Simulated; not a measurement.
**GePbSe4 (model structure): convergence and level of theory in optics**

How far do the settings move the optical read-outs of GePbSe4 (model structure)? The cell was made here by substitution or stacking, whether or not such a phase is known. It was built so: 1 of the 2 Ge atoms of the cell replaced by Pb in the I-4 structure of GeSe2.

Method: DFT, PBE, plane-wave PAW, default files, scalar-relativistic, independent-particle optical response without local fields.

Most raw output is cut from this account.

## 1. Starting point

It takes space group I-4 (No. 82, tetragonal). Conventional cell: a = 5.686 Å, b = 5.686 Å, c = 10.260 Å, α = 90.00°, β = 90.00°, γ = 90.00°. Pb has 4 Se at 2.46 Å nearest. Nearest to Se lie 1 Ge at 2.43 Å and 1 Pb at 2.46 Å. Nearest to Ge lie 4 Se at 2.43 Å. 1 of the 2 Ge atoms of the cell replaced by Pb in the I-4 structure of GeSe2. Farther neighbours and most contacts between anions are not listed.

## 2. Relaxation

Spectra hang on bond lengths, so the cell is first brought to its minimum.

This step: DFT, PBE, plane-wave PAW, default files, scalar-relativistic, relaxation.

input.yaml

```yaml
crystal:
  lattice:
    - [-2.84314362, 2.84314362, 5.13018275]
    - [2.84314362, -2.84314362, 5.13018275]
    - [2.84314362, 2.84314362, -5.13018275]
  atoms:
    - { symbol: Pb, position: [0.25, 0.75, 0.5] }
    - { symbol: Se, position: [0.638, 0.6118, 0.5062] }
    - { symbol: Se, position: [0.8682, 0.362, 0.9738] }
    - { symbol: Se, position: [0.1056, 0.1318, 0.4938] }
    - { symbol: Se, position: [0.3882, 0.8944, 0.0262] }
    - { symbol: Ge, position: [0.5, 0.5, 0.0] }
kpoints:
  mp_grid: { grid: [6, 6, 6] }
scf:
  occupations: { method: fermi_dirac, width: 0.05 }
hamiltonian:
  xc: pbe
  pseudopotentials: { kind: paw }
output:
  forces: true
  stress: true
relax:
  f_tol: 0.02
  max_steps: 50
  cell: {}
```

The run is started by

```console
dft run input.yaml --threads 2 --pin off --max-ram 5120MiB --backend cpu --events-out ev --progress --plain --runs-dir out
```

The job ended after 2.5 min (2 threads of Arm Neoverse V2, shared host; peak memory 0.65 GiB).

Relaxation path:

| step | energy less that of the first step (eV) | largest force component (eV/Å) | pressure (GPa) | volume (Å³) |
| --- | --- | --- | --- | --- |
| 1 | 0.0000 | 1.5912 | 8.16 | 165.88 |
| 2 | -1.0639 | 0.2711 | -0.23 | 183.62 |
| 3 | -1.1112 | 0.0818 | -0.09 | 193.73 |
| 4 | -1.1156 | 0.0302 | -0.07 | 193.80 |
| 5 | -1.1196 | 0.0305 | 0.07 | 194.65 |
| 6 | -1.1219 | 0.0274 | 0.00 | 195.40 |
| 7 | -1.1229 | 0.0116 | 0.04 | 196.41 |
| 8 | -1.1231 | 0.0028 | 0.02 | 197.27 |
| 9* | -1.1279 | 0.0025 | 0.05 | 197.27 |
| 10 | -1.1281 | 0.0025 | 0.00 | 198.38 |
| 11* | -1.1282 | 0.0025 | 0.00 | 198.38 |

Relaxation steps marked * repeat the geometry before them on a plane-wave basis chosen anew for their cell, so energy and pressure can jump there.

Forces are held to the 4 operations that the run works with; a distortion that breaks them can't arise in this run.

| conventional cell, symmetrised | before | after | change |
| --- | --- | --- | --- |
| a (Å) | 5.686 | 6.201 | +9.0 % |
| b (Å) | 5.686 | 6.201 | +9.0 % |
| c (Å) | 10.260 | 10.320 | +0.6 % |
| volume (Å³/atom) | 27.65 | 33.06 | +19.6 % |

The atoms that moved most (Å, as changes of fractional coordinates times the final cell):

| atom | dx | dy | dz | length |
| --- | --- | --- | --- | --- |
| Se4 | 0.140 | 0.109 | 0.103 | 0.205 |
| Se3 | 0.109 | -0.140 | -0.103 | 0.205 |
| Se5 | -0.109 | 0.140 | -0.103 | 0.205 |
| Se2 | -0.140 | -0.109 | 0.103 | 0.205 |

Final coordinates:

```xyz
6
Lattice="-3.1003 3.1003 5.1598 3.1003 -3.1003 5.1598 3.1003 3.1003 -5.1598" Properties=species:S:1:pos:R:3 pbc="T T T"
Pb    3.1003    0.0000    2.5799
Se    1.3481    1.5420    3.9396
Se    1.5583    4.4485    1.2201
Se    1.7522    1.5583   -1.2201
Se    1.5420   -1.3481    6.3799
Ge    0.0000    0.0000    5.1598
```

The relaxation ends with a largest force component of 0.0025 eV/Å and a pressure of 0.00 GPa.

## 3. Spectrum

The spectrum is a sum over vertical transitions between filled and empty bands at the fixed density, so many empty bands are needed.

This step: DFT, PBE, plane-wave PAW, default files, scalar-relativistic, independent-particle optical response without local fields.

input.yaml

```yaml
crystal:
  lattice:
    - [-3.1003078321, 3.1003078321, 5.1597654249]
    - [3.1003078321, -3.1003078321, 5.1597654249]
    - [3.1003078321, 3.1003078321, -5.1597654249]
  atoms:
    - { symbol: Pb, position: [0.25, 0.75, 0.5] }
    - { symbol: Se, position: [0.6304530939, 0.5991851168, 0.4661105074] }
    - { symbol: Se, position: [0.8356574135, 0.3695469061, 0.9687320229] }
    - { symbol: Se, position: [0.1330746094, 0.1643425865, 0.5338894926] }
    - { symbol: Se, position: [0.4008148832, 0.8669253906, 0.0312679771] }
    - { symbol: Ge, position: [0.5, 0.5, 0.0] }
kpoints:
  mp_grid: { grid: [5, 5, 5] }
scf:
  occupations: { method: fixed }
hamiltonian:
  xc: pbe
  pseudopotentials: { kind: paw }
output:
  optics:
    e_range: [0, 30]
    de: 0.05
    sigma: 0.15
    nscf_kmesh: { grid: [6, 6, 6] }
    bands: auto
```

Elapsed: 10 min, on 2 threads; peak memory 3.4 GiB; 18 min of CPU time.

This step gave:

* electronic dielectric constant ε∞, mean over x, y and z (by symmetry where fewer were run): 12.00
* absorption onset, first axis (α over 10⁴ cm⁻¹, or the direct gap if that lies higher): 0.8239 eV
* main peak of Im epsilon, first axis: 2.646 eV
* centre of weight of the strongest loss peak in the window: 16.26 eV
* photocurrent from vertical transitions in a film 500 nm thick on a perfect mirror (two passes), AM1.5G, no front reflection, all carriers collected: 55.25 mA/cm²
* least direct gap on the mesh: 0.6517 eV
* bands summed: 215
* spectra valid up to: 46.89 eV
* program's estimate of the k-sum error in Im epsilon: 0.12 %
* electrons in the f-sum: 52.15

The Im ε has structure finer than the step of the table below, so its rows give means over 1 eV, whole bins alone (the curve runs from 0 to 30 eV). Peaks (eV: height): E ∥ x or y 1.1: 12.3, 2.6: 12.4, 4.3: 10.1; E ∥ z 1.1: 14.1, 2.5: 10.2, 4.5: 7.98.

The Im ε by photon energy; means over each step:

| photon energy (eV) | E ∥ x or y | E ∥ z |
| --- | --- | --- |
| 1 | 5.60 | 7.50 |
| 2 | 5.75 | 5.51 |
| 3 | 7.06 | 5.92 |
| 4 | 6.86 | 5.80 |
| 5 | 9.12 | 5.85 |
| 6 | 6.99 | 5.10 |
| 7 | 4.15 | 3.54 |
| 8 | 3.83 | 4.25 |
| 9 | 2.62 | 3.42 |
| 10 | 1.77 | 2.13 |
| 11 | 1.47 | 2.26 |
| 12 | 1.00 | 1.70 |
| 13 | 0.884 | 0.972 |
| 14 | 0.700 | 0.669 |
| 15 | 0.487 | 0.523 |
| 16 | 0.387 | 0.409 |
| 17 | 0.324 | 0.342 |
| 18 | 0.272 | 0.292 |
| 19 | 0.225 | 0.250 |
| 20 | 0.260 | 0.319 |
| 21 | 0.282 | 0.300 |
| 22 | 0.187 | 0.185 |
| 23 | 0.136 | 0.137 |
| 24 | 0.121 | 0.126 |
| 25 | 0.122 | 0.124 |
| 26 | 0.115 | 0.108 |
| 27 | 0.115 | 0.116 |
| 28 | 0.123 | 0.123 |
| 29 | 0.129 | 0.153 |

## 4. Functional RPBE

The cell stays as it is, so only the potential changes with the functional.

This step: DFT, RPBE, plane-wave PAW, default files, scalar-relativistic, independent-particle optical response without local fields.

input.yaml: that of step 3 with these lines changed.

```diff
@@ -17,3 +17,3 @@
 hamiltonian:
-  xc: pbe
+  xc: rpbe
   pseudopotentials: { kind: paw }
```

Wall time 9.7 min (2 threads); peak memory 3.3 GiB.

This step gave:

- electronic dielectric constant ε∞, mean over x, y and z (by symmetry where fewer were run): 11.36
- absorption onset, first axis (α over 10⁴ cm⁻¹, or the direct gap if that lies higher): 0.8681 eV
- main peak of Im epsilon, first axis: 2.663 eV
- centre of weight of the strongest loss peak in the window: 16.37 eV
- photocurrent from vertical transitions in a film 500 nm thick on a perfect mirror (two passes), AM1.5G, no front reflection, all carriers collected: 53.50 mA/cm²
- least direct gap on the mesh: 0.7271 eV
- spectra valid up to: 47.04 eV
- program's estimate of the k-sum error in Im epsilon: 0.11 %
- electrons in the f-sum: 52.19

The Im ε, E ∥ x or y has structure finer than the step of the table below, so its rows give means over 1 eV, whole bins alone (the curve runs from 0 to 30 eV). Peaks (eV: height): base run 1.1: 12.3, 2.6: 12.4, 4.3: 10.1; functional RPBE 1.2: 11.6, 2.6: 12.4, 5.0: 9.98.

The runs together, line E ∥ x or y. Im ε, E ∥ x or y against photon energy; means over each step:

| photon energy (eV) | base run | functional RPBE |
| --- | --- | --- |
| 1 | 5.60 | 5.00 |
| 2 | 5.75 | 5.35 |
| 3 | 7.06 | 7.17 |
| 4 | 6.86 | 6.08 |
| 5 | 9.12 | 8.98 |
| 6 | 6.99 | 7.19 |
| 7 | 4.15 | 4.11 |
| 8 | 3.83 | 3.71 |
| 9 | 2.62 | 2.81 |
| 10 | 1.77 | 1.84 |
| 11 | 1.47 | 1.55 |
| 12 | 1.00 | 1.07 |
| 13 | 0.884 | 0.917 |
| 14 | 0.700 | 0.713 |
| 15 | 0.487 | 0.502 |
| 16 | 0.387 | 0.401 |
| 17 | 0.324 | 0.327 |
| 18 | 0.272 | 0.278 |
| 19 | 0.225 | 0.225 |
| 20 | 0.260 | 0.235 |
| 21 | 0.282 | 0.296 |
| 22 | 0.187 | 0.186 |
| 23 | 0.136 | 0.147 |
| 24 | 0.121 | 0.112 |
| 25 | 0.122 | 0.120 |
| 26 | 0.115 | 0.116 |
| 27 | 0.115 | 0.112 |
| 28 | 0.123 | 0.120 |
| 29 | 0.129 | 0.129 |

ε∞ goes from 12.0 to 11.4, the least direct gap goes from 0.652 to 0.727 eV, the onset goes from 0.824 to 0.868 eV and the main peak goes from 2.65 to 2.66 eV, at about the same cost.

## 5. Summary of results

| Item | Value |
| --- | --- |
| electronic dielectric constant ε∞, mean over x, y and z (by symmetry where fewer were run) (independent particles) | 12.0 |
| absorption onset, first axis (α over 10⁴ cm⁻¹, or the direct gap if that lies higher) | 0.824 eV |
| main peak of Im epsilon, first axis | 2.65 eV |
| centre of weight of the strongest loss peak in the window, first axis | 16.3 eV |
| photocurrent from vertical transitions in a film 500 nm thick on a perfect mirror (two passes), AM1.5G, no front reflection, all carriers collected | 55.3 mA/cm² |

ε∞ moves in “functional RPBE” (-5 %). The absorption coefficient passes 10⁴ cm⁻¹ at 0.82 eV, in the infrared, so it absorbs across the visible. Excitons and phonon-assisted transitions are missing, and so are local fields; PBE gaps are as a rule too small, which pulls the onset down and ε∞ up, while the missing spin-orbit coupling works the other way with such heavy atoms. In the base run ε includes the program's bounded estimate of what the bands above those summed add. Spin-orbit coupling is left out although heavy atoms are present. The cell grew by 20 % in the relaxation, which can come from the guessed start or, where layers or molecules are weakly bound, from the missing dispersion term; a larger cell lowers ε.

[Logs are printed without paths, hosts, clocks, repeated set-up lines and the standing remarks that a program may print on its own settings, such as how far it seeks lower states.]

[Hosts, paths, dates, database ids (printed as entryN), source tags and the programs' standing remarks are cut or masked in the printed files.]
